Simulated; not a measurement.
**The vacancy V_P in GaP (F-43m) at charge +1**

One charge state (+1) of a vacancy in GaP (F-43m), run in a cell of 54 host atoms with 1 P taken out.

Calculated with an electronic-structure code; plane-wave PAW DFT, r2SCAN and HSE06; relaxation and single points of a defect supercell at fixed charge in a uniform background.

### Step 1. The structure

The cell holds 53 atoms: 27 Ga and 26 P. Cell: a = 11.565 Å, b = 11.565 Å, c = 11.565 Å, α = 60.0°, β = 60.0°, γ = 60.0°. It derives from GaP (space group F-43m). Nearest the centre at fractional (0.583, 0.583, 0.250): Ga48 at 2.36 Å, Ga44 at 2.36 Å, Ga32 at 2.36 Å, Ga50 at 2.36 Å, P27 at 3.85 Å, P10 at 3.85 Å, P22 at 3.85 Å, P35 at 3.85 Å. The cell carries charge +1.

Structure file:

```xyz
53
Lattice="0.0000 8.1774 8.1774 8.1774 0.0000 8.1774 8.1774 8.1774 0.0000" Properties=species:S:1:pos:R:3 pbc="T T T"
Ga    0.0000    0.0000    0.0000
P     4.0887    4.0887    4.0887
Ga    2.7258    2.7258    0.0000
P     6.8145    6.8145    4.0887
Ga    5.4517    5.4517    0.0000
P     9.5404    9.5404    4.0887
Ga    2.7258    0.0000    2.7258
P     6.8145    4.0887    6.8145
Ga    5.4516    2.7258    2.7258
P     9.5403    6.8145    6.8145
Ga    8.1774    5.4517    2.7258
P    12.2662    9.5404    6.8145
Ga    5.4517    0.0000    5.4517
P     9.5404    4.0887    9.5404
Ga    8.1774    2.7258    5.4517
P    12.2662    6.8145    9.5404
Ga   10.9033    5.4517    5.4517
P    14.9920    9.5404    9.5404
Ga    0.0000    2.7258    2.7258
P     4.0887    6.8145    6.8145
Ga    2.7258    5.4516    2.7258
P     6.8145    9.5403    6.8145
Ga    5.4517    8.1774    2.7258
P     9.5404   12.2662    6.8145
Ga    2.7258    2.7258    5.4516
Ga    5.4516    5.4516    5.4516
P     9.5403    9.5403    9.5403
Ga    8.1774    8.1774    5.4516
P    12.2662   12.2662    9.5403
Ga    5.4517    2.7258    8.1774
P     9.5404    6.8145   12.2662
Ga    8.1774    5.4516    8.1774
P    12.2662    9.5403   12.2662
Ga   10.9033    8.1774    8.1774
P    14.9920   12.2662   12.2662
Ga    0.0000    5.4517    5.4517
P     4.0887    9.5404    9.5404
Ga    2.7258    8.1774    5.4517
P     6.8145   12.2662    9.5404
Ga    5.4517   10.9033    5.4517
P     9.5404   14.9920    9.5404
Ga    2.7258    5.4517    8.1774
P     6.8145    9.5404   12.2662
Ga    5.4516    8.1774    8.1774
P     9.5403   12.2662   12.2662
Ga    8.1774   10.9033    8.1774
P    12.2662   14.9920   12.2662
Ga    5.4517    5.4517   10.9033
P     9.5404    9.5404   14.9920
Ga    8.1774    8.1774   10.9033
P    12.2662   12.2662   14.9920
Ga   10.9033   10.9033   10.9033
P    14.9920   14.9920   14.9920
```

Known beforehand: the electronic dielectric constant, 10.68, and the static one, 12.72, computed on the host (DFPT, PBEsol).

The cell's shortest repeat is 11.6 Å.

### Step 2. Geometry, r2SCAN

Each atom starts 0.05 Å or so off its site in a random direction: a symmetric start keeps its symmetry, and would miss off-centre moves and Jahn–Teller distortions. Forces are taken on a 2×2×2 shifted mesh. The cell holds 1 electron fewer than the neutral one, with a uniform background that keeps it neutral on the whole.

qp1.relax/input.yaml reads:

```yaml
crystal:
  lattice:
    - [0.0, 2.7258125, 2.7258125]
    - [2.7258125, 0.0, 2.7258125]
    - [2.7258125, 2.7258125, 0.0]
  atoms:
    - { symbol: Ga, position: [0.0, 0.0, 0.0] }
    - { symbol: P, position: [0.75, 0.75, 0.75] }
  supercell: [3, 3, 3]
  defects: [{ vacancy: 25 }]
total_charge: 1
basis:
  ecutwfc: 500
  xc_grid: 2
hamiltonian:
  xc: r2scan
  pseudopotentials: { kind: paw, paw: { folder: soft_1 } }
kpoints:
  mp_grid: { grid: [2, 2, 2], shift: [0.5, 0.5, 0.5] }
scf:
  occupations: { method: fixed }
  max_iter: 80
output:
  forces: true
  charged_corrections:
    epsilon: 10.68
    static_epsilon: 12.72
    defect_position: [0.583333, 0.583333, 0.25]
relax:
  f_tol: 0.02
  max_steps: 60
  random_displacement: { amplitude: 0.05, seed: 4468 }
checkpoint:
  write: "../qp1.relax.run"
  compress: false
  write_wavefunctions: true
  write_every: 100000
```

The run is started by

```bash
$ dft run input.yaml --threads 32 --pin off --max-ram 84787MiB --backend cuda --events-out ev --progress --plain --runs-dir out --max-vram 78GiB
```

Numbers of over 12 decimals in the logs are rounded to 6 here.

The log of the run:

```text
[... repeated set-up lines and file paths are left out, and long positions are rounded to six places ...]
Engine: dft, aarch64-unknown-linux-gnu
Pseudopotentials: kind: paw
Pseudopotential: Ga, paw, valence charge 13, recommended cutoff 500 eV (meta_gga), soft_1/Ga.paw
Pseudopotential: P, paw, valence charge 5, recommended cutoff 500 eV (meta_gga), soft_1/P.paw
Functional definition: r2SCAN
  parameter k0 = 0.174
  parameter k1 = 0.065
  parameter a1 = 4.9479
  exchange = r2scan_x(k0 = k0, k1 = k1, a1 = a1)
  correlation = r2scan_c
[...]
Crystal: 53 atoms, lattice volume = 1093.658 Å³
Basis set: ecut = 500 eV, 27725 PW (Γ), exchange–correlation on 180×180×180 points (8 copies of the dense FFT grid, shifted against one another)
Bands: 293, of which v1, the nominal top of the filled ones, is band 240 counted from 1 (239 counted from 0)
Symmetry: 1 space group operations
k-points: 4 of 8 (time reversal used)
Non-local potential: Ga, projectors of the file, l = 0: 2, l = 1: 2, l = 2: 3, l = 3: 1
Non-local potential: P, projectors of the file, l = 0: 2, l = 1: 2, l = 2: 1
PAW form: soft (Blöchl's): semilocal exchange-correlation on the pseudo side does not see the compensation charge
PAW frozen core: Ga, regenerated for the run's functional (the file was generated under x = pbe(κ = 0.804, μ = 0.219515), c = pbe(β = 0.066725))
PAW frozen core: P, regenerated for the run's functional (the file was generated under x = pbe(κ = 0.804, μ = 0.219515), c = pbe(β = 0.066725))
PAW one-centre angular grid: Ga, 590 points (default); XC on 160 Gauss nodes
PAW one-centre angular grid: P, 302 points (default); XC on 160 Gauss nodes
Initial density: superposition of atomic densities (chi_scale 0.1, normalization cell, long waves kept (reshape's long-wave potential 0.06 eV rms))
Initial wavefunctions: pseudopotential atomic-orbital guess
[...]
Functional: x = r2scan, c = r2scan; τ floored in thin density (d = 2e-4 eV/Å³)
SCF iter   1: F=—  HF=-122108.096262 eV  |Δ(HF+E_count)|=         —  Δρ=5.35e-2  dr2=1.97e1  dr2_τ=4.19e-1  Hψ=3530
preconditioner: auto → Resta (q_TF=auto, 2.378 Å⁻¹)  ε∞=3.8  [insulator: Δε(μ)=1.075 eV  Ē_g=14.751 eV  n_scr=258 (ndim 8)  ℏωp=24.6 eV  f_vac=0.000  ε∞_Penn≈3.8]
SCF iter   2: F=—  HF=-122106.769224 eV  |Δ(HF+E_count)|=    1.33e0  Δρ=2.86e-2  dr2=5.98e0  dr2_τ=2.94e-2  Hψ=1687
[...]
SCF iter   9: F=-122106.871180 eV  HF=-122106.871181 eV  |Δ(HF+E_count)|=   5.92e-6  Δρ=8.39e-6  dr2=8.51e-7  dr2_τ=9.32e-9  Hψ=4072
SCF 1 converged in 9 iterations: F = -122106.871180 eV  dr2 = 8.51e-7
  greatest PAW one-centre occupation: 0.993 electrons in one spin orbital (limit 2), on the Ga atom at site 43 (counted from 0), in its partial waves of l = 2
relax step   1: F+E_penalty+E_count = -122106.87118031 eV  Δ(F+E_penalty+E_count) = +0.000e0 eV  max|allowed force component| = 1.053e0 eV/Å  Δτ_max = 0.0000 Å  (9 SCF iters, dr2 threshold 1.00e-5 eV, accepted)
[... the SCF cycles and remarks between the steps are left out from here to the last step ...]
relax step   2: F+E_penalty+E_count = -122107.71283675 eV  Δ(F+E_penalty+E_count) = -8.417e-1 eV  max|allowed force component| = 3.340e-1 eV/Å  Δτ_max = 0.1048 Å  (6 SCF iters, dr2 threshold 6.92e-5 eV, accepted)
relax step   3: F+E_penalty+E_count = -122107.81117792 eV  Δ(F+E_penalty+E_count) = -9.834e-2 eV  max|allowed force component| = 3.132e-2 eV/Å  Δτ_max = 0.0462 Å  (6 SCF iters, dr2 threshold 6.97e-6 eV, accepted)
relax step   4: F+E_penalty+E_count = -122107.81338883 eV  Δ(F+E_penalty+E_count) = -2.211e-3 eV  max|allowed force component| = 4.301e-2 eV/Å  Δτ_max = 0.0404 Å  (7 SCF iters, accepted)
relax step   5: F+E_penalty+E_count = -122107.81518196 eV  Δ(F+E_penalty+E_count) = -1.793e-3 eV  max|allowed force component| = 3.922e-2 eV/Å  Δτ_max = 0.1647 Å  (9 SCF iters, accepted)
relax step   6: F+E_penalty+E_count = -122107.81751411 eV  Δ(F+E_penalty+E_count) = -2.332e-3 eV  max|allowed force component| = 1.850e-2 eV/Å  Δτ_max = 0.0543 Å  (7 SCF iters, dr2 threshold 1.28e-6 eV, accepted)
[...]
iter 1 solved again at ethr=2.71e-11 eV; its pass at ethr=3.10e-3 eV (dr2=1.30e-7 eV) is discarded
[...]
SCF iter   2: F=-122107.817514 eV  HF=-122107.817514 eV  |Δ(HF+E_count)|=   1.04e-7  Δρ=2.32e-6  dr2=5.89e-8  dr2_τ=5.08e-10  Hψ=4074
SCF 7 converged in 2 iterations: F = -122107.817514 eV  dr2 = 5.89e-8
relax step   7: F+E_penalty+E_count = -122107.81751411 eV  Δ(F+E_penalty+E_count) = -8.891e-9 eV  max|allowed force component| = 1.854e-2 eV/Å  Δτ_max = 0.0000 Å  (2 SCF iters, accepted)
[...]
NSCF: frozen V_eff on 4 k-points
the band table was solved once a step of the walk had ended and its energy, with any forces and stress, was formed, with the checks that follow a solve (5675 applications of the Hamiltonian). They found nothing against the state; [...]
[...]
iter 1 solved again at ethr=1.23e-11 eV; its pass at ethr=3.10e-3 eV (dr2=5.93e-8 eV) is discarded
SCF iter   1: F=—  HF=-122107.817514 eV  |Δ(HF+E_count)|=         —  Δρ=2.32e-6  dr2=5.88e-8  dr2_τ=5.08e-10  Hψ=4355
[...]
SCF iter   2: F=-122107.817514 eV  HF=-122107.817514 eV  |Δ(HF+E_count)|=   4.31e-8  Δρ=1.57e-6  dr2=2.90e-8  dr2_τ=2.09e-10  Hψ=3105
SCF 8 converged in 2 iterations: F = -122107.817514 eV  dr2 = 2.90e-8
[...]
NSCF: frozen V_eff on 4 k-points
the band table was solved once a step of the walk had ended and its energy, with any forces and stress, was formed, with the checks that follow a solve (4209 applications of the Hamiltonian). They found nothing against the state; [...]
SCF converged after 2 iterations
Free energy (F): -122107.817514 eV
Harris-Foulkes:  -122107.817514 eV  (|F-HF|=2.94e-8)
Internal energy: -122107.817514 eV  (E = F + TS)
E sigma→0 (E₀):  -122107.817514 eV
Fermi energy:    6.490169 eV
--- Per-component energies (eV) ---
  E_band       = -1933.740215
  E_kinetic    = 4772.357428
  E_local      = -45604.351517  (includes V_loc(G=0)·N_el)
  E_nonlocal   = -1632.185503
  E_hartree    = 27609.604402
  E_xc         = -3311.448220
  E_vxc        = -3238.297683  (∫ρ·V_xc dr)
  E_paw        = -68900.109522  (= ΣΔE_a)
  E_vpaw       = -11606.116366  (= ΣTr[D̂ρ^β])
  E_aug_tail   = 0.000836  (compensation charges beyond the density's cutoff)
  E_vtau       = 155.643526  (kinetic-family band-sum trace: ∫τ·v_τ [+ j·A + Jᵃ·Aᵃ] dr)
  E_ewald      = -35021.690755
  E_core_change = -19.994662  (= ΣΔE_core)
  E_smearing   = -0.000000  (= −TS)
  E_closure    = 0.000000  (closes the sum)
  E_deformation_potential = 13.238458  (in the stress; not in F)
  Σ components = -122107.817514   (vs F -122107.817514, Δ=0.00e0)
--- Forces (eV/Å), atoms counted from 1 ---
  atom   1  Ga     0.00107104     0.00105666     0.00029645
  atom   2  P     -0.00239746    -0.00258959    -0.00057075
  [... 4 atoms left out ...]
  [... 47 more lines of this table ...]
  max |Σ_I F_I| component: 4.95e-4 eV/Å
--- Charged-cell corrections in eV (Makov–Payne, q = +1.000 e, ε = 12.720) ---
  F (periodic)     = -122107.817514  (uncorrected; the corrections below are reported, never added to it)
  E_corr1          = +0.158677  (monopole, q²α_M/2εL)
  F Makov-Payne    = -122107.658837  (F + E_corr1; no measured alignment; for a localised charge, not one spread in a band: unchecked)
  no potential alignment in this run, which stands beside a crystal: run the host's input off dft write-host-input, and read the two finished runs by dft place-levels (neither reads a slab, a wire or a sheet, whose cell leaves a vacuum)
--- Band table (eV) ---
  k-point 0: bands = ["-8.6073", "-8.6055", "-8.6032", "-8.6015", "-8.5952", "-8.5949", "-8.5940", "-8.5916", "-8.5820", "-8.4901", [... rest cut ...]
  k-point 1: bands = ["-8.6063", "-8.6051", "-8.6028", "-8.6024", "-8.5960", "-8.5949", "-8.5944", "-8.5912", "-8.5818", "-8.4902", [... rest cut ...]
--- Relaxed structure (7 steps of the walk, 7 accepted, 0 SCFs on fresh bases) ---
  F+E_penalty+E_count = -122107.81751411 eV   max|allowed force component| = 1.854e-2 eV/Å
  atoms:
    - { symbol: Ga, position: [0.000122, -0.000181, -0.000404] }
    - { symbol: P, position: [0.250544, 0.250190, 0.250060] }
    [... 4 atoms left out ...]
  [... 47 more lines of this table ...]
```

It took 11 s on 1 × NVIDIA GB200 with 32 threads of Arm Neoverse V2, shared host; peak memory 2.9 GiB; 36 s of CPU time.

The steps of the relaxation:

```tsv
step	energy less that of the first step (eV)	largest force component (eV/Å)
1	0.0000	1.0526
2	-0.8417	0.3340
3	-0.9400	0.0313
4	-0.9422	0.0430
5	-0.9440	0.0392
6	-0.9463	0.0185
7	-0.9463	0.0185
```

The atoms that moved most (Å, from the sites as typed, ahead of the random displacement, the mean shift of all atoms taken out):

```tsv
atom	dx	dy	dz	length
Ga50	-0.099	-0.098	-0.098	0.170
Ga32	0.074	-0.049	-0.050	0.102
Ga48	-0.049	-0.048	0.073	0.100
Ga44	-0.044	0.068	-0.043	0.092
P27	-0.031	-0.030	0.000	0.043
P31	-0.030	0.001	-0.030	0.043
P43	0.000	-0.030	-0.030	0.042
P10	0.007	0.027	0.005	0.029
```

The largest force component ends at 0.0185 eV/Å, within the tolerance of 0.02 eV/Å. The energy fell by 0.95 eV, counted from the randomly displaced start.

Neighbours of the ideal centre at the end:

```tsv
atom	distance (Å)
Ga50	2.187
Ga44	2.453
Ga48	2.459
Ga32	2.460
P31	3.809
P27	3.810
P43	3.811
P8	3.842
P29	3.842
P20	3.843
P35	3.854
P14	3.854
P22	3.856
P10	3.856
P47	3.856
P37	3.857
```

### Step 3. Single point

This run also reports how far each state near the gap is spread.

qp1.semi/input.yaml reads:

```yaml
crystal:
  checkpoint: "../qp1.relax.run"
  host: checkpoint
total_charge: 1
basis:
  ecutwfc: 500
  xc_grid: 2
hamiltonian:
  xc: r2scan
  pseudopotentials: { kind: paw, paw: { folder: soft_1 } }
kpoints:
  mp_grid: { grid: [2, 2, 2], shift: [0.5, 0.5, 0.5] }
scf:
  occupations: { method: fixed }
  max_iter: 80
output:
  forces: true
  charged_corrections:
    epsilon: 10.68
    static_epsilon: 12.72
    defect_position: [0.583333, 0.583333, 0.25]
  eigenvalues: true
  eigenstates: { localisation: true }
checkpoint:
  read: "../qp1.relax.run"
  write: "../qp1.semi.run"
  compress: false
  write_wavefunctions: false
  write_every: 100000
```

The log of the run:

```text
[...]
crystal.checkpoint: the structure is that of <dir>, a `relax` run, at its step 7: its result, under r2scan at a charge of 1 e; 53 atoms read, 0 with a starting moment; crystal.structure_sha256 for this input is
[...]
device memory: the entry about to start is reckoned to put 14.5 GiB on a device that reports 166.6 GiB free (of which the cap on the GPU budget leaves the run 78.0 GiB)
GPU FFT provider: cuFFT
GPU libraries: cuBLAS 13.8.1, cuFFT 12.4.0, cuSOLVER 12.3.2
GPU matrix products: emulated (plane waves: as basis.precision tells), large ones in fixed point in workspaces of 1.00 GiB
Crystal: 53 atoms, lattice volume = 1093.658 Å³
Basis set: ecut = 500 eV, 27725 PW (Γ), exchange–correlation on 180×180×180 points (8 copies of the dense FFT grid, shifted against one another)
Bands: 293, of which v1, the nominal top of the filled ones, is band 240 counted from 1 (239 counted from 0)
Symmetry: 1 space group operations
[...]
k-points: 4 of 8 (time reversal used)
[...]
GPU buffer pool allocated for 729000 grid points (all kernels)
GPU transforms: local potential and band sums: pruned to the plane-wave sphere, on 90×90×90
[...]
SCF iter   1: F=—  HF=-122107.817514 eV  |Δ(HF+E_count)|=         —  Δρ=1.57e-6  dr2=2.89e-8  dr2_τ=2.09e-10  Hψ=2883
[...]
SCF iter   2: F=-122107.817514 eV  HF=-122107.817514 eV  |Δ(HF+E_count)|=   1.86e-8  Δρ=1.06e-6  dr2=1.45e-8  dr2_τ=9.38e-11  Hψ=2465
SCF 1 converged in 2 iterations: F = -122107.817514 eV  dr2 = 1.45e-8
[...]
SCF converged after 2 iterations
Free energy (F): -122107.817514 eV
[...]
Internal energy: -122107.817514 eV  (E = F + TS)
E sigma→0 (E₀):  -122107.817514 eV
Fermi energy:    6.490167 eV
[...]
--- Forces (eV/Å), atoms counted from 1 ---
  atom   1  Ga     0.00106931     0.00105445     0.00029863
  atom   2  P     -0.00239776    -0.00258996    -0.00057080
  [... 4 atoms left out ...]
  [... 47 more lines of this table ...]
  max |Σ_I F_I| component: 5.21e-4 eV/Å
--- Charged-cell corrections in eV (Makov–Payne, q = +1.000 e, ε = 10.680 of the electrons, 12.720 with the ions) ---
[...]
E_corr1          = +0.188986  (monopole, q²α_M/2εL)
  F Makov-Payne    = n/a  (the rows are of the electrons' constant alone; dft place-levels tells what screens the charge)
[...]
--- Band table (eV) ---
[...]
```

Run time: 3.2 s. Hardware: 1 × NVIDIA GB200 with 32 threads; peak memory 2 GiB; 26 s of CPU time.

[end of part 1 of 2]

[Logs are printed without paths, hosts, clocks, repeated set-up lines and the standing remarks that a program may print on its own settings, such as how far it seeks lower states.]

[Hosts, paths, dates, database ids (printed as entryN), source tags and the programs' standing remarks are cut or masked in the printed files.]

[A defect's name tells the site on which it was built; relaxed atoms can leave that site.]

[For some hosts the program warned that the k-mesh of the response run may be too coarse for force constants and the static dielectric constant; such warnings are not shown here.]
